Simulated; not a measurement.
**Bi2Te2Se (R-3m): the dielectric response by several routes**

How strongly does Bi2Te2Se (R-3m) screen? Routes: perturbation theory and the RPA step of G0W0.

Main program and level: unnamed code; linear response on LDA, plane waves, PAW.

## Step 1: Starting point

The structure is trigonal, space group R-3m (No. 166). Conventional cell: a = 4.322 Å, b = 4.322 Å, c = 31.757 Å, α = 90.00°, β = 90.00°, γ = 120.00°. Nearest to Bi lie 3 Te at 3.05 Å and 3 Se at 3.11 Å. Nearest to Te lie 3 Bi at 3.05 Å. Nearest to Se lie 6 Bi at 3.11 Å. Farther neighbours and most contacts between anions are not listed.

The cell and positions are those that the Materials Project relaxed with its own functionals (PBE, PBE+U or r2SCAN), kept fixed. Spin-orbit coupling is left out unless a step names it. The default PAW set here is soft_2. Its files were made with PBE.

## Step 2: Response to a homogeneous field

The response to a uniform field gives ε∞, a yardstick for the screening that GW builds on its mesh.

This step: dielectric response by perturbation theory, LDA, plane waves, PAW.

File input.yaml:

```yaml
crystal:
  lattice:
    - [2.1609687617, 1.2476358963, 10.5855712543]
    - [-2.1609687617, 1.2476358963, 10.5855712543]
    - [0.0, -2.4952717926, 10.5855712543]
  atoms:
    - { symbol: Bi, position: [0.60827876, 0.60827876, 0.60827876] }
    - { symbol: Bi, position: [0.39172124, 0.39172124, 0.39172124] }
    - { symbol: Te, position: [0.21959513, 0.21959513, 0.21959513] }
    - { symbol: Te, position: [0.78040487, 0.78040487, 0.78040487] }
    - { symbol: Se, position: [0.0, 0.0, 0.0] }
kpoints:
  mp_grid: { grid: [6, 6, 6] }
hamiltonian:
  xc: lda
scf:
  occupations: { method: fixed }
dielectric: {}
```

On the command line:

```
$ dft run input.yaml --threads 3 --pin off --max-ram 92160MiB --backend cuda --events-out ev --progress --plain --runs-dir out --devices 1 --max-vram 13GiB  # rebuilt from the run's record
```

Numbers of over 12 decimals in the logs are rounded to 6 here.

Log:

```text
GPUs: using 1 of 1 available (devices: 1).
Engine: dft, x86_64-unknown-linux-gnu
Pseudopotentials: kind: paw
Pseudopotential: Bi, paw, valence charge 15, recommended cutoff 420 eV (normal), Bi.paw
Pseudopotential: Te, paw, valence charge 16, recommended cutoff 420 eV (normal), Te.paw
Pseudopotential: Se, paw, valence charge 16, recommended cutoff 420 eV (normal), Se.paw
Functional definition: SPW92
  exchange = slater_x
  correlation = pw_c
device memory: the entry about to start is reckoned to put 5.3 GiB on a device that reports 44.6 GiB free (of which the cap on the GPU budget leaves the run 13.0 GiB)
GPU FFT provider: cuFFT
GPU libraries: cuBLAS 13.8.2, cuFFT 12.4.0, cuSOLVER 12.3.4
Crystal: 5 atoms, lattice volume = 171.239 Å³
Basis set: ecut = 420 eV, 3335 PW (Γ), exchange–correlation on 150×150×150 points (8 copies of the dense FFT grid, shifted against one another)
Bands: 47, of which v1, the nominal top of the filled ones, is band 39 counted from 1 (38 counted from 0)
Symmetry: 12 space group operations
k-points: 68 of 216 (irreducible under 2 space group operations, time reversal used)
Non-local potential: Bi, projectors of the file, l = 0: 2, l = 1: 2, l = 2: 2, l = 3: 2
Non-local potential: Te, projectors of the file, l = 0: 2, l = 1: 2, l = 2: 2, l = 3: 2
Non-local potential: Se, projectors of the file, l = 0: 2, l = 1: 2, l = 2: 3, l = 3: 1
PAW form: soft (Blöchl's): semilocal exchange-correlation on the pseudo side does not see the compensation charge
PAW frozen core: Bi, regenerated for the run's functional, and the local potential with it (the file was generated under x = pbe(κ = 0.804, μ = 0.219515), c = pbe(β = 0.066725))
PAW frozen core: Te, regenerated for the run's functional, and the local potential with it (the file was generated under x = pbe(κ = 0.804, μ = 0.219515), c = pbe(β = 0.066725))
PAW frozen core: Se, regenerated for the run's functional, and the local potential with it (the file was generated under x = pbe(κ = 0.804, μ = 0.219515), c = pbe(β = 0.066725))
PAW one-centre angular grid: Bi, 590 points (default); XC on 64 Gauss nodes
PAW one-centre angular grid: Te, 590 points (default); XC on 64 Gauss nodes
PAW one-centre angular grid: Se, 590 points (default); XC on 64 Gauss nodes
Initial density: superposition of atomic densities (neutral atoms: chi_scale 0, normalization atom), corrected by the library's trained network
Initial wavefunctions: pseudopotential atomic-orbital guess
GPU buffer pool allocated for 421875 grid points (all kernels)
GPU transforms: local potential and band sums: pruned to the plane-wave sphere, on 75×75×75
Functional: x = slater, c = lda
SCF iter   1: F=—  HF=-43210.648002 eV  |F-HF|=—  |Δ(HF+E_count)|=         —  Δρ=3.93e-3  dr2=3.14e-2  ethr=1.77e-3  ⟨swp⟩=5.0  Hψ=10690  notcnv=0  defer=350
preconditioner: auto → Resta (q_TF=auto, 2.393 Å⁻¹)  ε∞=4.1  [insulator: Δε(μ)=0.340 eV  Ē_g=8.596 eV  n_scr=44 (ndim 8)  ℏωp=15.0 eV  f_vac=0.050  ε∞_Penn≈4.1]
SCF iter   2: F=—  HF=-43210.640414 eV  |F-HF|=—  |Δ(HF+E_count)|=   7.59e-3  Δρ=2.12e-3  dr2=6.85e-3  ethr=4.02e-5  ⟨swp⟩=3.4  Hψ=4711  notcnv=0  defer=404
SCF iter   3: F=—  HF=-43210.639559 eV  |F-HF|=—  |Δ(HF+E_count)|=   8.54e-4  Δρ=1.06e-3  dr2=2.39e-3  ethr=8.78e-6  ⟨swp⟩=3.0  Hψ=3936  notcnv=0  defer=404
SCF iter   4: F=—  HF=-43210.639336 eV  |F-HF|=—  |Δ(HF+E_count)|=   2.24e-4  Δρ=2.10e-4  dr2=1.47e-4  ethr=3.07e-6  ⟨swp⟩=2.6  Hψ=4910  notcnv=0  defer=404
SCF iter   5: F=—  HF=-43210.639157 eV  |F-HF|=—  |Δ(HF+E_count)|=   1.79e-4  Δρ=7.58e-5  dr2=1.22e-5  ethr=1.88e-7  ⟨swp⟩=2.0  Hψ=5748  notcnv=0  defer=288
SCF iter   6: F=—  HF=-43210.639504 eV  |F-HF|=—  |Δ(HF+E_count)|=   3.47e-4  Δρ=1.87e-5  dr2=9.89e-7  ethr=1.56e-8  ⟨swp⟩=2.0  Hψ=5734  notcnv=0  defer=155
SCF iter   7: F=—  HF=-43210.639504 eV  |F-HF|=—  |Δ(HF+E_count)|=   3.50e-7  Δρ=6.90e-6  dr2=1.39e-7  ethr=1.27e-9  ⟨swp⟩=2.0  Hψ=5682  notcnv=0  defer=155
SCF iter   8: F=—  HF=-43210.639504 eV  |F-HF|=—  |Δ(HF+E_count)|=   2.16e-8  Δρ=1.86e-6  dr2=1.28e-8  ethr=1.79e-10  ⟨swp⟩=2.0  Hψ=5750  notcnv=0  defer=155
SCF iter   9: F=—  HF=-43210.639504 eV  |F-HF|=—  |Δ(HF+E_count)|=   1.03e-9  Δρ=5.73e-7  dr2=6.69e-10  ethr=1.64e-11  ⟨swp⟩=2.5  Hψ=5101  notcnv=0  defer=155
SCF iter  10: F=-43210.639504 eV  HF=-43210.639504 eV  |F-HF|=0.00e0  |Δ(HF+E_count)|=  1.16e-10  Δρ=1.34e-7  dr2=5.13e-11  ethr=1.00e-12  ⟨swp⟩=11.4  Hψ=14512  notcnv=0
SCF 1 converged in 10 iterations: F = -43210.639504 eV  dr2 = 5.13e-11
  greatest PAW one-centre occupation: 1.000 electrons in one spin orbital (limit 2), on the Se atom at site 4 (counted from 0), in its partial waves of l = 2
the response reads at least the filled bands of the reference SCF and the lowest empty band at each k-point, and that SCF's band table does not vouch for those bands. The notice of the band table in this run's record says why
device memory: the entry about to start is reckoned to put 1.3 GiB on a device that reports 54.4 GiB free (of which the cap on the GPU budget leaves the run 12.8 GiB)
NSCF: frozen V_eff on 1 k-points
device memory: the entry about to start is reckoned to put 1.3 GiB on a device that reports 52.7 GiB free (of which the cap on the GPU budget leaves the run 12.8 GiB)
NSCF: frozen V_eff on 1 k-points
device memory: the entry about to start is reckoned to put 1.3 GiB on a device that reports 51.6 GiB free (of which the cap on the GPU budget leaves the run 12.8 GiB)
NSCF: frozen V_eff on 1 k-points
device memory: the entry about to start is reckoned to put 1.3 GiB on a device that reports 51.0 GiB free (of which the cap on the GPU budget leaves the run 12.8 GiB)
NSCF: frozen V_eff on 1 k-points
device memory: the entry about to start is reckoned to put 1.3 GiB on a device that reports 50.9 GiB free (of which the cap on the GPU budget leaves the run 12.8 GiB)
NSCF: frozen V_eff on 1 k-points
device memory: the entry about to start is reckoned to put 0.1 GiB (of the 0.4 GiB reckoned in all, the device holds 0.3 GiB already) on a device that reports 50.9 GiB free (of which the cap on the GPU budget leaves the run 12.8 GiB)
device memory: the entry about to start is reckoned to put 5.1 GiB (of the 5.4 GiB reckoned in all, the device holds 0.3 GiB already) on a device that reports 50.8 GiB free (of which the cap on the GPU budget leaves the run 12.8 GiB)
DFPT response loops at Γ: preconditioner auto → Resta (q_TF=auto, 2.393 Å⁻¹)  ε∞=12.7 (no band partly filled); β = 1.00, the filter's whole step (`scf.mixing.beta` (0.50) is not read by the response loops at its default; to damp them type it under 1.00, their step now; it binds the ground state too); Broyden in place of MSR1
── the response to a field inside a basis, on 10×10×10 k-points: an SCF that follows is theirs, and a resumed run solves both again ──
device memory: the entry about to start is reckoned to put 1.5 GiB on a device that reports 51.2 GiB free (of which the cap on the GPU budget leaves the run 12.8 GiB)
GPU FFT provider: cuFFT
GPU libraries: cuBLAS 13.8.2, cuFFT 12.4.0, cuSOLVER 12.3.4
Bands: 40, of which v1, the nominal top of the filled ones, is band 39 counted from 1 (38 counted from 0)
k-points: 110
Initial density: handed on by an earlier stage of this run
Initial wavefunctions: pseudopotential atomic-orbital guess (no wavefunctions were taken with the density)
GPU buffer pool allocated for 421875 grid points (all kernels)
GPU transforms: band sums: pruned to the plane-wave sphere, on 75×75×75
Eigensolver: Dense (110 Hₖ)
SCF iter   1: F=—  HF=-43210.543292 eV  |F-HF|=—  |Δ(HF+E_count)|=         —  Δρ=2.83e-4  dr2=1.57e-4  ethr=1.00e-1
preconditioner: auto → Resta (q_TF=auto, 2.393 Å⁻¹)  ε∞=6.0  [insulator: Δε(μ)=0.375 eV  Ē_g=6.736 eV  n_scr=44 (ndim 8)  ℏωp=15.0 eV  f_vac=0.048  ε∞_Penn≈6.0]
SCF iter   2: F=—  HF=-43210.543260 eV  |F-HF|=—  |Δ(HF+E_count)|=   3.20e-5  Δρ=1.56e-4  dr2=4.25e-5  ethr=2.01e-7
SCF iter   3: F=—  HF=-43210.543250 eV  |F-HF|=—  |Δ(HF+E_count)|=   9.68e-6  Δρ=4.28e-5  dr2=1.93e-5  ethr=5.44e-8
SCF iter   4: F=—  HF=-43210.543248 eV  |F-HF|=—  |Δ(HF+E_count)|=   2.16e-6  Δρ=1.39e-5  dr2=4.66e-7  ethr=2.47e-8
SCF iter   5: F=-43210.543248 eV  HF=-43210.543248 eV  |F-HF|=9.97e-9  |Δ(HF+E_count)|=   2.26e-8  Δρ=3.71e-6  dr2=3.95e-8  ethr=5.97e-10
SCF 1 converged in 5 iterations: F = -43210.543248 eV  dr2 = 3.95e-8
device memory: the entry about to start is reckoned to put 0.1 GiB (of the 0.6 GiB reckoned in all, the device holds 0.4 GiB already) on a device that reports 50.1 GiB free (of which the cap on the GPU budget leaves the run 12.5 GiB)
device memory: the entry about to start is reckoned to put 8.7 GiB on a device that reports 49.9 GiB free (of which the cap on the GPU budget leaves the run 12.0 GiB)
DFPT response loops at Γ: mixed as the last ones told, above
SCF converged after 10 iterations
Free energy (F): -43210.639504 eV
Harris-Foulkes:  -43210.639504 eV  (|F-HF|=0.00e0)
Internal energy: -43210.639504 eV  (E = F + TS)
E sigma→0 (E₀):  -43210.639504 eV
Fermi energy:    7.644776 eV
--- Per-component energies (eV) ---
  E_band       = -1198.612114
  E_kinetic    = 1084.881143
  E_local      = -9075.459464  (includes V_loc(G=0)·N_el)
  E_nonlocal   = -68.467525
  E_hartree    = 4293.586468
  E_xc         = -652.256310
  E_vxc        = -597.170340  (∫ρ·V_xc dr)
  E_paw        = -31551.941315  (= ΣΔE_a)
  E_vpaw       = -1129.566566  (= ΣTr[D̂ρ^β])
  E_aug_tail   = -0.002027  (compensation charges beyond the density's cutoff)
  E_ewald      = -7244.545389
  E_core_change = 3.564915  (= ΣΔE_core)
  E_smearing   = -0.000000  (= −TS)
  E_closure    = -0.000000  (closes the sum)
  Σ components = -43210.639504   (vs F -43210.639504, Δ=0.00e0)
--- Band table (eV; the first three rows and the last of 68) ---
  k-point 0: bands = [... 35 lower, 6.6438, 7.0582, 7.0582, 7.6448, 8.0143, 9.0050, 9.0050, 9.7985, ... 4 higher]
  k-point 1: bands = [... 35 lower, 6.7007, 6.7995, 6.9345, 7.1684, 8.9635, 9.5572, 9.5620, 10.0218, ... 4 higher]
  k-point 2: bands = [... 35 lower, 5.7461, 6.6033, 6.9019, 7.1311, 8.7666, 9.6941, 9.9899, 10.6216, ... 4 higher]
  k-point 67: bands = [... 35 lower, 6.7227, 6.9496, 6.9496, 7.0978, 8.4394, 9.1650, 9.1650, 9.6920, ... 4 higher]
--- Dielectric response (ions clamped): 3 representative field directions + reference, inside a basis on a mesh of 1000 k-points (Σ response iterations 18) ---
  ε∞ (high-frequency dielectric tensor):
       25.437887     0.000000     0.000000
        0.000000    25.437887    -0.000000
        0.000000     0.000000    14.037730
  Born effective charges Z* (e; rows j = field, columns β = displacement):
    site 0:
         6.36175    0.00000    0.00000
         0.00000    6.36175   -0.00000
         0.00000    0.00000    2.08021
    site 1:
         6.36175    0.00000    0.00000
         0.00000    6.36175   -0.00000
        -0.00000    0.00000    2.08021
    site 2:
        -3.51464    0.00000    0.00000
         0.00000   -3.51464    0.00000
        -0.00000    0.00000   -0.59859
    site 3:
        -3.51464    0.00000   -0.00000
         0.00000   -3.51464    0.00000
        -0.00000    0.00000   -0.59859
    site 4:
        -5.69422    0.00000    0.00000
         0.00000   -5.69422   -0.00000
        -0.00000   -0.00000   -2.96324
  Z* charge neutrality: 1.387e-2 e pre-enforcement
  solved inside a basis spanned on kpoints, on 10×10×10 k-points transformed towards the longest dipole: ε∞ is read to err by 1.4e-1, Z* by 6.3e-2 e (field_mesh: kpoints solves on kpoints); Z* is corrected for what the basis lacks
```

Run time: 1.7 min. Hardware: 1 × NVIDIA H100 80GB HBM3 (shared by 6 runs) with 3 threads of AMD EPYC 7R13 (Zen 3), shared host; peak memory 4.5 GiB.

The column dr2 measures how far the density is from self-consistency, as an energy; F and HF (Harris–Foulkes) agree once it is small.

This step gave:

```
stated error of ε∞ : 0.14
```

One over ε∞ averages 0.05, well under the quarter of exact exchange in PBE0, which by this rule of thumb may open the gap too far.

High-frequency dielectric tensor:

```
25.44  0.00  0.00
 0.00 25.44  0.00
 0.00  0.00 14.04
```

Born effective charge (e), principal values of the symmetric part by kind of site:

| atom | atoms with these values | low | middle | high | mean |
| --- | --- | --- | --- | --- | --- |
| Bi1 | 2 | 2.08 | 6.36 | 6.36 | 4.93 |
| Te3 | 2 | -3.51 | -3.51 | -0.60 | -2.54 |
| Se5 | 1 | -5.69 | -5.69 | -2.96 | -4.78 |

In full for Bi1:

```
6.36 0.00 0.00
0.00 6.36 0.00
0.00 0.00 2.08
```

## Step 3: RPA screening from the G0W0 run

G0W0 replaces the xc potential by the self-energy, built once from these orbitals. Only a window of levels is corrected, while the sums run over the empty bands that the input names.

This step: G0W0 on LDA, plane waves, PAW.

Changes to input.yaml since step 2:

```diff
@@ -12,3 +12,3 @@
 kpoints:
-  mp_grid: { grid: [6, 6, 6] }
+  mp_grid: { grid: [4, 4, 4] }
 hamiltonian:
@@ -17,2 +17,7 @@
   occupations: { method: fixed }
-dielectric: {}
+gw:
+  n_empty_bands: 1018
+  ecut_chi: 190.0
+  qp_bands: [v2, c2]
+  qp_kpoints: band_edges
+  screening: { model: contour_deformation }
```

Log:

```text
GPUs: using 1 of 1 available (devices: 1).
[...]
GPU FFT provider: cuFFT
GPU libraries: cuBLAS 13.8.2, cuFFT 12.4.0, cuSOLVER 12.3.4
Crystal: 5 atoms, lattice volume = 171.239 Å³
Basis set: ecut = 420 eV, 3335 PW (Γ)
Bands: 47, of which v1, the nominal top of the filled ones, is band 39 counted from 1 (38 counted from 0)
[... 1 set-up line as in the run before ...]
[...]
k-points: 13 of 64
[...]
11    41      9.5233    -9.3330    -3.4974   -12.9548  0.7682     9.6474     9.6476  root
    12    38      6.9529   -15.7977     1.0680   -14.3594  0.7335     6.6106     6.5826  root ?
    12    39      7.0980   -14.6016     0.3188   -14.0702  0.7406     6.8881     6.8855  root
    12    40      8.4449   -10.1941    -3.2338   -13.4913  0.7536     8.5083     8.5082  root
    12    41      9.1672   -10.2183    -3.4093   -13.7418  0.7540     9.2813     9.2814  root
[key lines of the parts left out:]
SCF converged after 8 iterations
Free energy (F): -43210.629585 eV
Fermi energy:    7.648155 eV
```

The job ended after 2.9 min (1 × NVIDIA H100 80GB HBM3 (shared by 6 runs) with 3 threads; peak memory 4.2 GiB).

This step gave:

```yaml
bands_summed: 1057
rpa_eps_infinity_on_this_mesh_eigenvalues: 24.32, 29.97, 29.97
plane_waves_in_the_screening_matrix: 1001
g0w0_gap_on_the_mesh: 0.7884 eV
k_of_the_valence_top: 0, 0, 0
k_of_the_conduction_bottom: 0, 0, 0
starting_gap_on_the_mesh: 0.3676 eV
least_direct_g0w0_gap_on_the_computed_points: 0.7884 eV
```

The gap on the mesh goes from 0.37 eV to 0.79 eV, a correction of +0.42 eV. The program marks an edge row as in doubt. Between the two edge states, bare exchange in place of the xc potential would open the gap by 3.45 eV, and correlation takes back 3.03 eV.

Mean over the mesh in bins of 0.25 1/Å. The static inverse dielectric function, diagonal by length of q+G:

length of q+G (Å⁻¹), static inverse dielectric function, diagonal and a bar:
```
     0.22      0.085 
     0.49      0.142 ##
     1.01      0.318 ########
     1.24      0.400 ##########
     1.51      0.496 ##############
     1.75      0.571 ################
     2.26      0.696 ####################
     2.51      0.742 ######################
     2.74      0.778 #######################
     3.26      0.846 #########################
     3.49      0.873 ##########################
     3.75      0.897 ###########################
     4.01      0.918 ############################
     4.50      0.943 ############################
     4.76      0.953 #############################
     5.01      0.960 #############################
     5.50      0.972 #############################
     5.75      0.976 ##############################
     6.00      0.980 ##############################
     6.25      0.984 ##############################
     6.75      0.989 ##############################
     6.97      0.991 ##############################
```

## Step 4: The values together

Times are wall times on 1 × NVIDIA H100 80GB HBM3 (shared by 6 runs) with 3 threads of AMD EPYC 7R13 (Zen 3), shared host, good to a factor of about two.

| method | mesh | ε∞, low | middle | high | mean | time |
| --- | --- | --- | --- | --- | --- | --- |
| perturbation theory (local fields and xc kernel) | 6×6×6 (response on 1000 points) | 14.04 | 25.44 | 25.44 | 21.64 | 1.7 min |
| RPA with local fields, on the GW mesh | 4×4×4 | 24.32 | 29.97 | 29.97 | 28.09 | 2.9 min |

## Step 5: Summary of results

```
perturbation theory (local fields and xc kernel) : 14.04, 25.44, 25.44
RPA with local fields, on the GW mesh            : 24.32, 29.97, 29.97
```

What this shows: Mean Born effective charge: Bi1 4.93, Te3 -2.54, Se5 -4.78 e. The RPA values on the 4×4×4 mesh average 1.30 times those of perturbation theory (means 28.09 and 21.64, which can hide unlike anisotropies). Without the xc kernel RPA should lie a little lower; it lies higher here. Perturbation theory sums its response on a denser mesh of its own, so the coarser sum of the GW run is the likely cause. Ions are clamped, so the lattice part of the static constant is not in these numbers.

[Paths, hosts, dates, memory and timing lines, banners, echoed tables and standing remarks are left out of the program output.]

[Logs are printed without paths, hosts, clocks, repeated set-up lines and the standing remarks that a program may print on its own settings, such as how far it seeks lower states.]

[Runs of the session that timed out or met a known fault of the program may be left out.]

[Cells called generated may have been cut or substituted from an entry of the Crystallography Open Database or the Materials Project.]

[Hosts, paths, dates, database ids (printed as entryN), source tags and the programs' standing remarks are cut or masked in the printed files.]
